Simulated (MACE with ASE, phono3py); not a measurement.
# Lattice thermal conductivity of rock-salt CaO at 800 K and 100 K, extrapolated from 200–500 K

Calcium oxide is a refractory, and a designer who has its thermal conductivity near room temperature may need it in a furnace lining or in a cold stage. Two short formulas are in common use for the step: a power law in T, and a straight line for the thermal resistivity W = 1/κ. Here both are fitted between 200 and 500 K and carried to 800 K and to 100 K.

## Why the resistivity is nearly a straight line

Kinetic theory sums over the phonon modes, with heat capacity C, group velocity v and lifetime τ:

κ = (1/3) Σ C v² τ

Well above the Debye temperature C is constant. The three-phonon scattering rate follows the occupation n + ½ → k_BT/ħω, so τ ∝ 1/T, κ ∝ 1/T and W ∝ T. Isotope scattering adds a rate that does not depend on T. Over a limited range this suggests

W = a + bT

The engineer's form is

κ = κ₃₀₀ (T/300 K)^(−m)

In the calculation used here the highest optical modes have ħω/k_B of roughly 750 K. All the fitted points lie below that, so quantum corrections are to be expected. With x = ħω/k_BT, their leading terms are

C ∝ 1 − x²/12

n₁ + n₂ + 1 = (1/x₁ + 1/x₂)(1 + x₁x₂/12)

n₁ − n₂ = (1/x₁ − 1/x₂)(1 − x₁x₂/12)

The second line governs the decay of a phonon into two, the third its absorption of a partner. The falling heat capacity and the decay term raise W above proportionality on cooling. The absorption term, which is the start of the freezing-out of umklapp partners, lowers it. The sign of a shows the net effect, isotopes included.

## The straight line

| quantity | symbol | value | unit | origin |
| --- | --- | --- | --- | --- |
| upper withheld temperature | T^* | 800 | K | setting of the series |
| lower withheld temperature | T_l | 100 | K | setting of the series |
| conductivity at 200 K | κ_1 | 31.29 | W/(m K) | computed [1] |
| conductivity at 500 K | κ_3 | 12.28 | W/(m K) | computed [1] |

[1] Computed: phono3py 4.10.0, machine-learned interatomic potential MACE-MPA-0 medium (trained on PBE and PBE+U energies and forces), no electrons; phono3py on the potential's forces.

The conductivities are computed, with three-phonon and isotope scattering, from the forces of a machine-learned potential. The least-squares sums are these:

Fitted rows, W = 1000/κ; u = T less its mean, w = W less its mean; the sums of the last two columns are S_xx and S_xy (computed: phono3py 4.10.0, machine-learned interatomic potential MACE-MPA-0 medium (trained on PBE and PBE+U energies and forces), no electrons; phono3py on the potential's forces):

| κ (W/(m K)) | T (K) | W (10⁻³ m K/W) | u | w | u² | u·w |
| --- | --- | --- | --- | --- | --- | --- |
| 31.29 | 200 | 31.96 | −133.3 | −22.103 | 17769 | 2946.3 |
| 20.49 | 300 | 48.80 | −33.3 | −5.263 | 1109 | 175.3 |
| 12.28 | 500 | 81.43 | 166.7 | 27.367 | 27789 | 4562.1 |
| sum | 1000 | 162.19 |  |  | 46667 | 7683.7 |
| mean | 333.3 | 54.063 |  |  |  |  |

The slope is

b = S_xy/S_xx = 7683.7/46667 = 0.1646 ×10⁻³ m K/W per K

and the intercept, from the mean values, is

a = 54.063 − 0.1646 × 333.3 = −0.798 ×10⁻³ m K/W

As a share of the resistivity at 300 K this is

a/W = −0.798/(−0.798 + 0.1646 × 300) = −0.016

Residuals of the line, W less (intercept + slope × T) (arithmetic):

| T | W | line | residual |
| --- | --- | --- | --- |
| 200 | 31.96 | 32.122 | −0.162 |
| 300 | 48.80 | 48.582 | 0.218 |
| 500 | 81.43 | 81.502 | −0.072 |

The root of the sum of squared residuals, divided by 3 − 2 = 1 degree of freedom before the root is taken, is s = 0.28 ×10⁻³ m K/W. With three points and a fitted line the signs of the residuals must alternate, so the pattern alone proves nothing. Their size does: it exceeds the rounding of the data, and the order minus, plus, minus then means a curve that bends downward at both ends.

With W in 10⁻³ m K/W, the line gives

κ(800 K) = 1000/(−0.798 + 0.1646 × 800) = 7.640 W/(m K)

κ(100 K) = 1000/(−0.798 + 0.1646 × 100) = 63.85 W/(m K)

## The power law

The exponent through the first and last fitted points is

m = ln(31.29/12.28)/ln(500/200) = 1.02

The two extrapolations start from the nearest fitted point:

κ(800 K) = 12.28 × (800/500)^(−1.02) = 7.603 W/(m K)

κ(100 K) = 31.29 × (100/200)^(−1.02) = 63.45 W/(m K)

The two forms agree within one per cent at both ends. This is no measure of their error, because both are close to κ ∝ 1/T and rest on the same data.

## What the isotopes hide

Resistivity added by isotopes: 1000/κ with natural isotopes less that of the isotopically pure crystal (computed: phono3py 4.10.0, machine-learned interatomic potential MACE-MPA-0 medium (trained on PBE and PBE+U energies and forces), no electrons; phono3py on the potential's forces):

| T (K) | κ pure (W/(m K)) | ΔW (10⁻³ m K/W) |
| --- | --- | --- |
| 200 | 33.86 | 2.43 |
| 300 | 21.56 | 2.42 |
| 500 | 12.66 | 2.44 |

Isotopes add an almost constant 2.4 ×10⁻³ m K/W, yet the fitted intercept is negative. The pure crystal must therefore fall below proportionality on cooling, and the exponent near one comes from two effects that nearly cancel. That balance need not hold at 100 K.

The two parts can be carried separately. All the quantum corrections above are relative terms in x², hence in 1/T², so for the pure crystal

W_pure/T = c − g/T²

The pure conductivities in the table test this form. Since W_pure/T is proportional to 1/(κ_pure T), its drop relative to the value at 500 K is

at 300 K: 1 − (12.66 × 500)/(21.56 × 300) = 0.021

at 200 K: 1 − (12.66 × 500)/(33.86 × 200) = 0.065

In units of 10⁻⁶ K⁻², 1/T² is 25, 11 and 4.0 at 200, 300 and 500 K. The drops therefore belong to steps of about 7 and 21 units, which gives 0.0030 and 0.0031 per unit. The two slopes agree, which supports the form within the fitted range. The second, over the whole range, is used below.

At 100 K, 1/T² is 100 units, 96 beyond the point at 500 K. With W in 10⁻³ m K/W,

W_pure = (1 − 96 × 0.0031) × (100/500) × 1000/12.66 ≈ 11

κ(100 K) = 1000/(11 + 2.4) = 75 W/(m K)

At 800 K, 1/T² is 1.6 units, 2.4 below the point at 500 K:

W = (1 + 2.4 × 0.0031) × (800/500) × 1000/12.66 + 2.4 ≈ 130

κ(800 K) = 1000/130 = 7.7 W/(m K)

| step | symbol | value | unit |
| --- | --- | --- | --- |
| slope of the resistivity | b | 0.1646 | 10⁻³ m K/W per K |
| intercept | a | −0.798 | 10⁻³ m K/W |
| scatter about the line | s | 0.28 | 10⁻³ m K/W |
| predicted κ at 800 K, linear resistivity | κ^*_W | 7.640 | W/(m K) |
| exponent of the power law through the first and last fitted rows | m | 1.02 | – |
| predicted κ at 800 K, power law | κ^*_pow | 7.603 | W/(m K) |
| predicted κ at 100 K, linear resistivity | κ(l,W) | 63.85 | W/(m K) |
| predicted κ at 100 K, power law | κ(l,pow) | 63.45 | W/(m K) |
| intercept as a share of the resistivity at the middle fitted temperature | a/W | −0.016 | – |

## Committed values

- **800 K:** the straight line's 7.640 and the power law's 7.603 are both moved to **7.7 ± 0.1 W/(m K)**. The correction is about one per cent, and the bar spans the spread of the three forms.
- **100 K:** the straight line's 63.85 and the power law's 63.45 are both moved to **75 ± 10 W/(m K)**. Here the 1/T² term removes about 30% of the pure crystal's resistivity. The next term of the series may then be of order 10%, with a sign that is not settled here. The constancy of the isotope part below 200 K is also assumed.

These bars apply to the same kind of calculation, with the same potential and the same scattering processes. They do not cover a measurement. A general machine-learned potential can miss a conductivity by some tens of per cent, often on the low side because its forces are too soft. In a real crystal, four-phonon scattering would lower κ at 800 K, and defects would lower it most noticeably at 100 K.

## Both bars held, one on weak grounds

| quantity | by hand | reference | unit | hand value less reference |
| --- | --- | --- | --- | --- |
| κ at 800 K, linear resistivity | 7.640 | 7.711 (a) | W/(m K) | −0.071 (−0.9 %) |
| κ at 800 K, power law | 7.603 | 7.711 (a) | W/(m K) | −0.11 (−1.4 %) |
| κ at 100 K, linear resistivity | 63.85 | 74.77 (a) | W/(m K) | −10.9 (−14.6 %) |
| κ at 100 K, power law | 63.45 | 74.77 (a) | W/(m K) | −11.3 (−15.1 %) |

(a) Full calculation of the withheld temperature, by phono3py 4.10.0, machine-learned interatomic potential MACE-MPA-0 medium (trained on PBE and PBE+U energies and forces), no electrons; phono3py on the potential's forces.

The table tests the two short formulas. The committed values were the corrected ones, 7.7 ± 0.1 and 75 ± 10 W/(m K), and both agree with the full calculation well within their bars. At 100 K rounding helped a little: with one more digit kept in W_pure, the hand value would be about 74.

At 100 K that is better than the argument deserved. The highest optical modes have ħω/k_BT between 7 and 8 there, beyond 2π, where the expansion in x² stops converging. The earlier text sized its error bar by a "next term", as if the series were still under control. That the 1/T² form reached 100 K is an empirical success, and it had help from a cancellation. The full calculation shows that the isotope part shrinks to about 2.0 ×10⁻³ m K/W at 100 K, while the pure crystal's resistivity lies a few per cent above the extrapolated one.

The short formulas fall about 15% low at 100 K. They carry on a near-proportionality that came from a balance between isotopes and quantum corrections. On cooling, the freezing-out of absorption partners outgrows the isotope part, and the resistivity drops below both laws. At 800 K they are low by only about 1%: their exponents stay above one, while the isotope part pulls the true one slightly below it.

## Where the formulas hold

The reference shares its potential and method with the fitted data, so the agreement shows consistency, not accuracy for real CaO. Starting structures of one or more of the runs came from the Crystallography Open Database. The earlier text also left out a bias: the relaxation-time approximation counts normal processes as resistive and so puts κ too low.

Within this model, either short formula serves from 200 to 800 K, which answers the furnace designer's question for dense, pure material. For the cold stage the isotope part has to be separated, and that form is tested only down to 100 K. It must fail soon after: at a drop of 0.0031 per unit of 1/T², W_pure/T reaches zero near 55 K, and the pure crystal would have no resistivity at all. In a real crystal umklapp scattering then dies out exponentially, isotopes, defects and boundaries limit the phonons, and κ passes a maximum before falling with the heat capacity.

At high temperature, four-phonon scattering and thermal expansion, both absent here, make κ fall faster than 1/T. Doping adds a resistivity much as isotopes do, and in a porous lining brick pores and grain boundaries can matter more than any of these corrections.

Wall times in the study that this comes from, which may hold more runs than are used here (MACE-MPA-0, CaO), all on 2 threads of Arm Neoverse V1, shared host:

| program | run | atoms | supercell | third-order supercell | dense mesh | runs | wall time |
| --- | --- | --- | --- | --- | --- | --- | --- |
| MACE with ASE | relax cell and atoms | 2 | – | – | – | 1 | 8.7 s |
| MACE with ASE | second- and third-order force constants | 2 in the unit cell | 5×5×5 | 3×3×3 | – | 1 | 4.7 min |
| phono3py | three-phonon scattering from given force constants | 2 in the unit cell | 5×5×5 | 3×3×3 | 19×19×19 | 2 | 90 to 99 s each |
